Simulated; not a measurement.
# Charge state −1 of Pb_Al in AlN (P6_3mc)

One charge state (−1) of a substitutional impurity in AlN (P6_3mc), run in a cell of 72 host atoms with 1 Al taken out and 1 Pb put in.

Calculated with an electronic-structure code; plane-wave PAW DFT, r2SCAN; relaxation and single points of a defect supercell at fixed charge in a uniform background.

### 1. The structure

The cell holds 72 atoms: 35 Al, 36 N and 1 Pb. Its edges and angles: a = 9.320 Å, b = 9.320 Å, c = 9.956 Å, α = 90.0°, β = 90.0°, γ = 120.0°. It derives from AlN (space group P6_3mc). Nearest the centre at fractional (0.444, 0.556, 0.500): Pb34 at 0.00 Å, N11 at 1.89 Å, N43 at 1.89 Å, N35 at 1.89 Å, N40 at 1.90 Å, Al9 at 3.07 Å, Al13 at 3.07 Å, Al41 at 3.07 Å. The cell carries charge −1.

Coordinates:

```xyz
72
Lattice="9.3196 0.0000 0.0000 -4.6598 8.0710 0.0000 0.0000 0.0000 9.9565" Properties=species:S:1:pos:R:3 pbc="T T T"
Al    1.5533    0.8968    2.4852
Al    0.0000    1.7936    4.9743
N     1.5533    0.8968    4.3848
N     0.0000    1.7936    1.8957
Al    1.5533    0.8968    7.4634
Al    0.0000    1.7936    9.9525
N     1.5533    0.8968    9.3631
N     0.0000    1.7936    6.8739
Al    0.0000    3.5871    2.4852
Al   -1.5533    4.4839    4.9743
N     0.0000    3.5871    4.3848
N    -1.5533    4.4839    1.8957
Al    0.0000    3.5871    7.4634
Al   -1.5533    4.4839    9.9525
N     0.0000    3.5871    9.3631
N    -1.5533    4.4839    6.8739
Al   -1.5533    6.2774    2.4852
Al   -3.1065    7.1742    4.9743
N    -1.5533    6.2774    4.3848
N    -3.1065    7.1742    1.8957
Al   -1.5533    6.2774    7.4634
Al   -3.1065    7.1742    9.9525
N    -1.5533    6.2774    9.3631
N    -3.1065    7.1742    6.8739
Al    4.6598    0.8968    2.4852
Al    3.1065    1.7936    4.9743
N     4.6598    0.8968    4.3848
N     3.1065    1.7936    1.8957
Al    4.6598    0.8968    7.4634
Al    3.1065    1.7936    9.9525
N     4.6598    0.8968    9.3631
N     3.1065    1.7936    6.8739
Al    3.1065    3.5871    2.4852
Pb    1.5533    4.4839    4.9743
N     3.1065    3.5871    4.3848
N     1.5533    4.4839    1.8957
Al    3.1065    3.5871    7.4634
Al    1.5533    4.4839    9.9525
N     3.1065    3.5871    9.3631
N     1.5533    4.4839    6.8739
Al    1.5533    6.2774    2.4852
Al    0.0000    7.1742    4.9743
N     1.5533    6.2774    4.3848
N     0.0000    7.1742    1.8957
Al    1.5533    6.2774    7.4634
Al    0.0000    7.1742    9.9525
N     1.5533    6.2774    9.3631
N     0.0000    7.1742    6.8739
Al    7.7663    0.8968    2.4852
Al    6.2130    1.7936    4.9743
N     7.7663    0.8968    4.3848
N     6.2130    1.7936    1.8957
Al    7.7663    0.8968    7.4634
Al    6.2130    1.7936    9.9525
N     7.7663    0.8968    9.3631
N     6.2130    1.7936    6.8739
Al    6.2130    3.5871    2.4852
Al    4.6598    4.4839    4.9743
N     6.2130    3.5871    4.3848
N     4.6598    4.4839    1.8957
Al    6.2130    3.5871    7.4634
Al    4.6598    4.4839    9.9525
N     6.2130    3.5871    9.3631
N     4.6598    4.4839    6.8739
Al    4.6598    6.2774    2.4852
Al    3.1065    7.1742    4.9743
N     4.6598    6.2774    4.3848
N     3.1065    7.1742    1.8957
Al    4.6598    6.2774    7.4634
Al    3.1065    7.1742    9.9525
N     4.6598    6.2774    9.3631
N     3.1065    7.1742    6.8739
```

Screening for the image-charge correction: ε∞ = (4.49, 4.49, 4.72), ε0 = (8.15, 8.15, 9.65), computed on the host (DFPT, PBEsol, on the r2SCAN cell), and a cell off the functional's own equilibrium shifts the ionic part.

The cell's shortest repeat is 9.3 Å.

### 2. Relaxation, r2SCAN

Each atom starts 0.05 Å or so off its site in a random direction: a symmetric start keeps its symmetry, and would miss off-centre moves and Jahn–Teller distortions. Forces are taken at one point at (¼, ¼, ¼). The cell holds 1 electron more than the neutral one, with a uniform background that keeps it neutral on the whole.

The input, qm1.relax/input.yaml:

```yaml
crystal:
  lattice:
    - [3.10652185, 3.0e-08, 0.0]
    - [-1.55326095, 2.69032682, 0.0]
    - [0.0, 0.0, 4.97823886]
  atoms:
    - { symbol: Al, position: [0.66666667, 0.33333333, 0.49920333] }
    - { symbol: Al, position: [0.33333333, 0.66666667, 0.99920333] }
    - { symbol: "N", position: [0.66666667, 0.33333333, 0.88079667] }
    - { symbol: "N", position: [0.33333333, 0.66666667, 0.38079667] }
  supercell: [3, 3, 2]
  defects: [{ substitution: { at: 33, symbol: Pb } }]
total_charge: -1
basis:
  ecutwfc: 500
  xc_grid: 2
hamiltonian:
  xc: r2scan
  pseudopotentials: { kind: paw, paw: { folder: soft_1 } }
kpoints:
  mp_grid: { grid: [1, 1, 1], shift: [0.25, 0.25, 0.25] }
scf:
  occupations: { method: fixed }
  max_iter: 60
output:
  forces: true
  charged_corrections: { epsilon: [4.49, 4.49, 4.72], static_epsilon: [8.15, 8.15, 9.65] }
relax:
  f_tol: 0.02
  max_steps: 80
  random_displacement: { amplitude: 0.05, seed: 36 }
checkpoint:
  write: "../qm1.relax.run"
  compress: false
  write_wavefunctions: true
  write_every: 100000
```

On the command line:

```console
dft run input.yaml --threads 4 --pin off --max-ram 7536MiB --backend cpu --events-out ev --progress --plain --runs-dir out
```

Numbers of over 12 decimals in the logs are rounded to 6 here.

The log of the run:

```text
[... repeated set-up lines and file paths are left out, and long positions are rounded to six places ...]
Engine: dft, aarch64-unknown-linux-gnu
Pseudopotentials: kind: paw
Pseudopotential: Al, paw, valence charge 3, recommended cutoff 500 eV (meta_gga), soft_1/Al.paw
Pseudopotential: N, paw, valence charge 5, recommended cutoff 500 eV (meta_gga), soft_1/N.paw
Pseudopotential: Pb, paw, valence charge 14, recommended cutoff 500 eV (meta_gga), soft_1/Pb.paw
Functional definition: r2SCAN
  parameter k0 = 0.174
  parameter k1 = 0.065
  parameter a1 = 4.9479
  exchange = r2scan_x(k0 = k0, k1 = k1, a1 = a1)
  correlation = r2scan_c
Crystal: 72 atoms, lattice volume = 748.907 Å³
Basis set: ecut = 500 eV, 18913 PW (Γ), exchange–correlation on 144×144×150 points (8 copies of the dense FFT grid, shifted against one another)
Bands: 222, of which v1, the nominal top of the filled ones, is band 150 counted from 1 (149 counted from 0)
Symmetry: 1 space group operations
k-points: 1
Non-local potential: Al, projectors of the file, l = 0: 2, l = 1: 2, l = 2: 1
Non-local potential: N, projectors of the file, l = 0: 2, l = 1: 2, l = 2: 1
Non-local potential: Pb, projectors of the file, l = 0: 2, l = 1: 2, l = 2: 2, l = 3: 1
PAW form: soft (Blöchl's): semilocal exchange-correlation on the pseudo side does not see the compensation charge
PAW frozen core: Al, regenerated for the run's functional (the file was generated under x = pbe(κ = 0.804, μ = 0.219515), c = pbe(β = 0.066725))
PAW frozen core: N, regenerated for the run's functional (the file was generated under x = pbe(κ = 0.804, μ = 0.219515), c = pbe(β = 0.066725))
PAW frozen core: Pb, regenerated for the run's functional (the file was generated under x = pbe(κ = 0.804, μ = 0.219515), c = pbe(β = 0.066725))
PAW one-centre angular grid: Al, 302 points (default); XC on 160 Gauss nodes
PAW one-centre angular grid: N, 302 points (default); XC on 160 Gauss nodes
PAW one-centre angular grid: Pb, 590 points (default); XC on 160 Gauss nodes
Initial density: superposition of atomic densities (chi_scale 0.1, normalization cell, long waves kept (reshape's long-wave potential 0.03 eV rms))
Initial wavefunctions: pseudopotential atomic-orbital guess
Functional: x = r2scan, c = r2scan; τ floored in thin density (d = 2e-4 eV/Å³)
SCF iter   1: F=—  HF=-44817.839883 eV  |F-HF|=—  |Δ(HF+E_count)|=         —  Δρ=1.33e-1  dr2=1.62e2  dr2_τ=1.96e1  ethr=3.10e-3  ⟨swp⟩=5.0  Hψ=871  notcnv=0  defer=67
preconditioner: auto → Resta (q_TF=auto, 2.342 Å⁻¹)  ε∞=3.3  [insulator: Δε(μ)=0.700 eV  Ē_g=15.485 eV  n_scr=162 (ndim 8)  ℏωp=23.5 eV  f_vac=0.000  ε∞_Penn≈3.3]
SCF iter   2: F=—  HF=-44778.487418 eV  |F-HF|=—  |Δ(HF+E_count)|=    3.94e1  Δρ=4.65e-2  dr2=1.09e1  dr2_τ=3.60e0  ethr=3.10e-3  ⟨swp⟩=5.0  Hψ=506  notcnv=0  defer=69
SCF iter   3: F=—  HF=-44782.076403 eV  |F-HF|=—  |Δ(HF+E_count)|=    3.59e0  Δρ=2.38e-2  dr2=2.68e0  dr2_τ=1.46e-1  ethr=3.10e-3  ⟨swp⟩=3.0  Hψ=348  notcnv=0  defer=70
SCF iter   4: F=—  HF=-44782.409003 eV  |F-HF|=—  |Δ(HF+E_count)|=   3.33e-1  Δρ=3.76e-3  dr2=1.28e-1  dr2_τ=1.56e-2  ethr=8.92e-4  ⟨swp⟩=4.0  Hψ=311  notcnv=0  defer=70
SCF iter   5: F=—  HF=-44782.390392 eV  |F-HF|=—  |Δ(HF+E_count)|=   1.86e-2  Δρ=1.48e-3  dr2=2.27e-2  dr2_τ=1.98e-3  ethr=4.26e-5  ⟨swp⟩=4.0  Hψ=360  notcnv=0  defer=70
SCF iter   6: F=—  HF=-44782.388838 eV  |F-HF|=—  |Δ(HF+E_count)|=   1.55e-3  Δρ=4.76e-4  dr2=1.71e-3  dr2_τ=9.78e-5  ethr=7.56e-6  ⟨swp⟩=3.0  Hψ=343  notcnv=0  defer=70
SCF iter   7: F=—  HF=-44782.388261 eV  |F-HF|=—  |Δ(HF+E_count)|=   5.76e-4  Δρ=1.50e-4  dr2=1.96e-4  dr2_τ=1.07e-5  ethr=5.72e-7  ⟨swp⟩=3.0  Hψ=308  notcnv=0  defer=70
SCF iter   8: F=—  HF=-44782.388292 eV  |F-HF|=—  |Δ(HF+E_count)|=   3.04e-5  Δρ=5.81e-5  dr2=2.70e-5  dr2_τ=3.81e-6  ethr=6.53e-8  ⟨swp⟩=3.0  Hψ=412  notcnv=0  defer=70
SCF iter   9: F=-44782.388287 eV  HF=-44782.388287 eV  |F-HF|=2.31e-7  |Δ(HF+E_count)|=   4.46e-6  Δρ=1.35e-5  dr2=1.15e-6  dr2_τ=1.30e-7  ethr=3.33e-9  ⟨swp⟩=6.0  Hψ=789  notcnv=0
SCF 1 converged in 9 iterations: F = -44782.388287 eV  dr2 = 1.15e-6
  greatest PAW one-centre occupation: 0.981 electrons in one spin orbital (limit 2), on the Pb atom at site 33 (counted from 0), in its partial waves of l = 2
relax step   1: F+E_penalty+E_count = -44782.38828702 eV  Δ(F+E_penalty+E_count) = +0.000e0 eV  max|allowed force component| = 9.434e0 eV/Å  Δτ_max = 0.0000 Å  (9 SCF iters, dr2 threshold 1.00e-5 eV, accepted)
[... the SCF cycles and remarks between the steps are left out from here to the last step ...]
relax step   2: F+E_penalty+E_count = -44788.04031079 eV  Δ(F+E_penalty+E_count) = -5.652e0 eV  max|allowed force component| = 5.189e0 eV/Å  Δτ_max = 0.1988 Å  (6 SCF iters, dr2 threshold 1.00e-4 eV, accepted)
relax step   3: F+E_penalty+E_count = -44790.68292683 eV  Δ(F+E_penalty+E_count) = -2.643e0 eV  max|allowed force component| = 1.795e0 eV/Å  Δτ_max = 0.1949 Å  (6 SCF iters, dr2 threshold 1.00e-4 eV, accepted)
relax step   4: F+E_penalty+E_count = -44791.16225607 eV  Δ(F+E_penalty+E_count) = -4.793e-1 eV  max|allowed force component| = 7.254e-1 eV/Å  Δτ_max = 0.2000 Å  (6 SCF iters, dr2 threshold 1.00e-4 eV, accepted)
relax step   5: F+E_penalty+E_count = -44791.23964456 eV  Δ(F+E_penalty+E_count) = -7.739e-2 eV  max|allowed force component| = 1.247e0 eV/Å  Δτ_max = 0.1853 Å  (6 SCF iters, dr2 threshold 6.30e-5 eV, accepted)
relax step   6: F+E_penalty+E_count = -44791.34222519 eV  Δ(F+E_penalty+E_count) = -1.026e-1 eV  max|allowed force component| = 2.825e-1 eV/Å  Δτ_max = 0.1122 Å  (5 SCF iters, dr2 threshold 1.00e-4 eV, accepted)
relax step   7: F+E_penalty+E_count = -44791.34965681 eV  Δ(F+E_penalty+E_count) = -7.432e-3 eV  max|allowed force component| = 1.552e-1 eV/Å  Δτ_max = 0.0303 Å  (5 SCF iters, dr2 threshold 4.99e-6 eV, accepted)
relax step   8: F+E_penalty+E_count = -44791.35208311 eV  Δ(F+E_penalty+E_count) = -2.426e-3 eV  max|allowed force component| = 2.400e-2 eV/Å  Δτ_max = 0.0103 Å  (5 SCF iters, dr2 threshold 1.51e-6 eV, accepted)
relax step   9: F+E_penalty+E_count = -44791.33941845 eV  Δ(F+E_penalty+E_count) = +1.266e-2 eV  max|allowed force component| = 1.793e-1 eV/Å  Δτ_max = 0.0190 Å  (7 SCF iters, rejected (line search))
SCF iter   1: F=—  HF=-44791.353927 eV  |F-HF|=—  |Δ(HF+E_count)|=         —  Δρ=1.17e-3  dr2=1.26e-2  dr2_τ=5.10e-2  ethr=4.14e-5  ⟨swp⟩=6.0  Hψ=437  notcnv=0  defer=70
SCF iter   2: F=—  HF=-44791.353937 eV  |F-HF|=—  |Δ(HF+E_count)|=   9.99e-6  Δρ=6.66e-4  dr2=3.81e-3  dr2_τ=5.55e-5  ethr=4.19e-6  ⟨swp⟩=2.0  Hψ=374  notcnv=0  defer=70
SCF iter   3: F=—  HF=-44791.352895 eV  |F-HF|=—  |Δ(HF+E_count)|=   1.04e-3  Δρ=2.28e-4  dr2=5.10e-4  dr2_τ=5.46e-5  ethr=1.27e-6  ⟨swp⟩=2.0  Hψ=304  notcnv=0  defer=70
SCF iter   4: F=—  HF=-44791.352836 eV  |F-HF|=—  |Δ(HF+E_count)|=   5.86e-5  Δρ=8.08e-5  dr2=3.27e-5  dr2_τ=2.87e-6  ethr=1.70e-7  ⟨swp⟩=2.0  Hψ=303  notcnv=0  defer=70
SCF iter   5: F=—  HF=-44791.352346 eV  |F-HF|=—  |Δ(HF+E_count)|=   4.91e-4  Δρ=3.25e-5  dr2=6.73e-6  dr2_τ=8.39e-7  ethr=1.09e-8  ⟨swp⟩=3.0  Hψ=305  notcnv=0  defer=70
SCF iter   6: F=—  HF=-44791.352348 eV  |F-HF|=—  |Δ(HF+E_count)|=   1.89e-6  Δρ=5.62e-6  dr2=2.71e-7  dr2_τ=2.34e-8  ethr=2.24e-9  ⟨swp⟩=2.0  Hψ=303  notcnv=0  defer=70
SCF iter   7: F=-44791.352348 eV  HF=-44791.352348 eV  |F-HF|=2.33e-8  |Δ(HF+E_count)|=   1.30e-8  Δρ=2.45e-6  dr2=4.17e-8  dr2_τ=6.45e-9  ethr=3.33e-11  ⟨swp⟩=5.0  Hψ=676  notcnv=0
SCF 10 converged in 7 iterations: F = -44791.352348 eV  dr2 = 4.17e-8
relax step  10: F+E_penalty+E_count = -44791.35234765 eV  Δ(F+E_penalty+E_count) = -2.645e-4 eV  max|allowed force component| = 3.446e-3 eV/Å  Δτ_max = 0.0037 Å  (7 SCF iters, accepted)
NSCF: frozen V_eff on 1 k-points
the band table was solved once a step of the walk had ended and its energy, with any forces and stress, was formed, with the checks that follow a solve (1222 applications of the Hamiltonian). They found nothing against the state; [...]
iter 1 solved again at ethr=1.38e-11 eV; its pass at ethr=3.10e-3 eV (dr2=4.15e-8 eV) is discarded
SCF iter   1: F=—  HF=-44791.352348 eV  |F-HF|=—  |Δ(HF+E_count)|=         —  Δρ=2.45e-6  dr2=4.17e-8  dr2_τ=6.44e-9  ethr=1.38e-11  ⟨swp⟩=1.0  Hψ=619  notcnv=0
SCF iter   2: F=-44791.352348 eV  HF=-44791.352348 eV  |F-HF|=2.65e-9  |Δ(HF+E_count)|=   4.78e-9  Δρ=6.62e-7  dr2=2.45e-9  dr2_τ=1.20e-9  ethr=1.38e-11  ⟨swp⟩=4.0  Hψ=535  notcnv=0
SCF 11 converged in 2 iterations: F = -44791.352348 eV  dr2 = 2.45e-9
NSCF: frozen V_eff on 1 k-points
the band table was solved once a step of the walk had ended and its energy, with any forces and stress, was formed, with the checks that follow a solve (818 applications of the Hamiltonian). They found nothing against the state; [...]
SCF converged after 2 iterations
Free energy (F): -44791.352348 eV
Harris-Foulkes:  -44791.352348 eV  (|F-HF|=2.65e-9)
Internal energy: -44791.352348 eV  (E = F + TS)
E sigma→0 (E₀):  -44791.352348 eV
Fermi energy:    9.696377 eV
--- Per-component energies (eV) ---
  E_band       = 439.740603
  E_kinetic    = 5988.911775
  E_local      = -8739.070338  (includes V_loc(G=0)·N_el)
  E_nonlocal   = 1874.773468
  E_hartree    = 3315.142729
  E_xc         = -3643.294238
  E_vxc        = -4388.873683  (∫ρ·V_xc dr)
  E_paw        = -31728.180857  (= ΣΔE_a)
  E_vpaw       = -1163.154374  (= ΣTr[D̂ρ^β])
  E_aug_tail   = 0.000333  (compensation charges beyond the density's cutoff)
  E_vtau       = 236.867900  (kinetic-family band-sum trace: ∫τ·v_τ [+ j·A + Jᵃ·Aᵃ] dr)
  E_ewald      = -11857.432405
  E_core_change = -2.202814  (= ΣΔE_core)
  E_smearing   = -0.000000  (= −TS)
  E_closure    = 0.000000  (closes the sum)
  E_deformation_potential = -17.567889  (in the stress; not in F)
  Σ components = -44791.352348   (vs F -44791.352348, Δ=0.00e0)
--- Forces (eV/Å), atoms counted from 1 ---
  atom   1  Al    -0.00056909    -0.00139491    -0.00047590
  atom   2  Al     0.00134545    -0.00144687    -0.00121290
  [... 6 atoms left out ...]
  atom   9  Al    -0.00103385    -0.00123885     0.00065494
  [... 1 atom left out ...]
  atom  11  N     -0.00273969    -0.00153304    -0.00166925
  [... 1 atom left out ...]
  atom  13  Al    -0.00000719     0.00056095     0.00018390
  [... 20 atoms left out ...]
  atom  34  Pb     0.00224771     0.00346196     0.00144873
  atom  35  N     -0.00014955     0.00096483    -0.00095042
  [... 1 atom left out ...]
  atom  37  Al    -0.00146659     0.00174210     0.00072176
  [... 2 atoms left out ...]
  atom  40  N      0.00020991    -0.00240747    -0.00031456
  atom  41  Al    -0.00043472     0.00206407     0.00069967
  [... 1 atom left out ...]
  atom  43  N     -0.00003391    -0.00172518     0.00095992
  [... 1 atom left out ...]
  atom  45  Al     0.00042164    -0.00183503    -0.00064884
  [... 27 atoms left out ...]
  max |Σ_I F_I| component: 2.84e-3 eV/Å
--- Charged-cell corrections in eV (Makov–Payne, q = -1.000 e, ε = [8.150, 8.150, 9.650]) ---
  F (periodic)     = -44791.352348  (uncorrected; the corrections below are reported, never added to it)
  E_corr1          = +0.262777  (monopole, q²α_M/2ε̄L, of the cell on which ε is isotropic)
  F Makov-Payne    = -44791.089570  (F + E_corr1; no measured alignment; for a localised charge, not one spread in a band: unchecked)
  no potential alignment in this run, which stands beside a crystal: run the host's input off dft write-host-input, and read the two finished runs by dft place-levels (neither reads a slab, a wire or a sheet, whose cell leaves a vacuum)
--- Band table (eV) ---
  k-point 0: bands = ["-8.5354", "-8.3388", "-8.2832", "-8.1619", [... 214 left out ...] "18.2762", "18.4174", "18.4880", "18.7045"]
--- Relaxed structure (10 steps of the walk, 9 accepted, 0 SCFs on fresh bases) ---
  F+E_penalty+E_count = -44791.35234765 eV   max|allowed force component| = 3.446e-3 eV/Å
  atoms:
    - { symbol: Al, position: [0.221713, 0.110370, 0.250436] }
    - { symbol: Al, position: [0.108037, 0.221420, 0.498090] }
    [... 6 atoms left out ...]
    - { symbol: Al, position: [0.219608, 0.443137, 0.237844] }
    [... 1 atom left out ...]
    - { symbol: N, position: [0.188826, 0.427788, 0.421951] }
    [... 1 atom left out ...]
    - { symbol: Al, position: [0.216542, 0.441663, 0.764255] }
    [... 20 atoms left out ...]
    - { symbol: Pb, position: [0.443546, 0.556095, 0.514353] }
    - { symbol: N, position: [0.570704, 0.429082, 0.422480] }
    [... 1 atom left out ...]
    - { symbol: Al, position: [0.557973, 0.441775, 0.764139] }
    [... 2 atoms left out ...]
    - { symbol: N, position: [0.444332, 0.555462, 0.771805] }
    - { symbol: Al, position: [0.556635, 0.780146, 0.237867] }
    [... 1 atom left out ...]
    - { symbol: N, position: [0.571996, 0.810876, 0.421976] }
    [... 1 atom left out ...]
    - { symbol: Al, position: [0.558112, 0.783269, 0.764247] }
    [... 27 atoms left out ...]
```

The job ended after 2.3 min (4 threads of Arm Neoverse V1, shared host; peak memory 1.7 GiB).

The steps of the relaxation:

| step | energy less that of the first step (eV) | largest force component (eV/Å) |
| --- | --- | --- |
| 1 | 0.0000 | 9.4336 |
| 2 | -5.6520 | 5.1889 |
| 3 | -8.2946 | 1.7949 |
| 4 | -8.7740 | 0.7254 |
| 5 | -8.8514 | 1.2470 |
| 6 | -8.9539 | 0.2825 |
| 7 | -8.9614 | 0.1552 |
| 8 | -8.9638 | 0.0240 |
| 9 | -8.9511 | 0.1793 |
| 10 | -8.9641 | 0.0034 |

Relaxation step 9 was tried and not accepted.

The atoms that moved most (Å, from the sites as typed, ahead of the random displacement, the mean shift of all atoms taken out):

| atom | dx | dy | dz | length |
| --- | --- | --- | --- | --- |
| N40 | 0.002 | -0.001 | 0.803 | 0.803 |
| N11 | -0.232 | -0.134 | -0.192 | 0.329 |
| N43 | 0.001 | 0.267 | -0.191 | 0.329 |
| N35 | 0.215 | -0.124 | -0.186 | 0.310 |
| Al38 | 0.000 | 0.000 | -0.212 | 0.212 |
| N47 | -0.003 | 0.119 | 0.118 | 0.167 |
| N15 | -0.104 | -0.057 | 0.118 | 0.167 |
| N39 | 0.099 | -0.057 | 0.116 | 0.163 |

The largest force component ends at 0.0034 eV/Å, within the tolerance of 0.02 eV/Å. The energy fell by 8.96 eV, counted from the randomly displaced start.

Neighbours of Pb34 at the end:

| atom | distance (Å) |
| --- | --- |
| N35 | 2.246 |
| N11 | 2.252 |
| N43 | 2.253 |
| N40 | 2.563 |
| Al13 | 3.090 |
| Al45 | 3.091 |
| Al37 | 3.097 |
| Al10 | 3.120 |
| Al42 | 3.120 |
| Al2 | 3.127 |
| Al66 | 3.129 |
| Al26 | 3.133 |
| Al58 | 3.133 |

(Part 1 of 2 ends here.)

[Logs are printed without paths, hosts, clocks, repeated set-up lines and the standing remarks that a program may print on its own settings, such as how far it seeks lower states.]

[Hosts, paths, dates, database ids (printed as entryN), source tags and the programs' standing remarks are cut or masked in the printed files.]

[A defect's name tells the site on which it was built; relaxed atoms can leave that site.]

[For some hosts the program warned that the k-mesh of the response run may be too coarse for force constants and the static dielectric constant; such warnings are not shown here.]
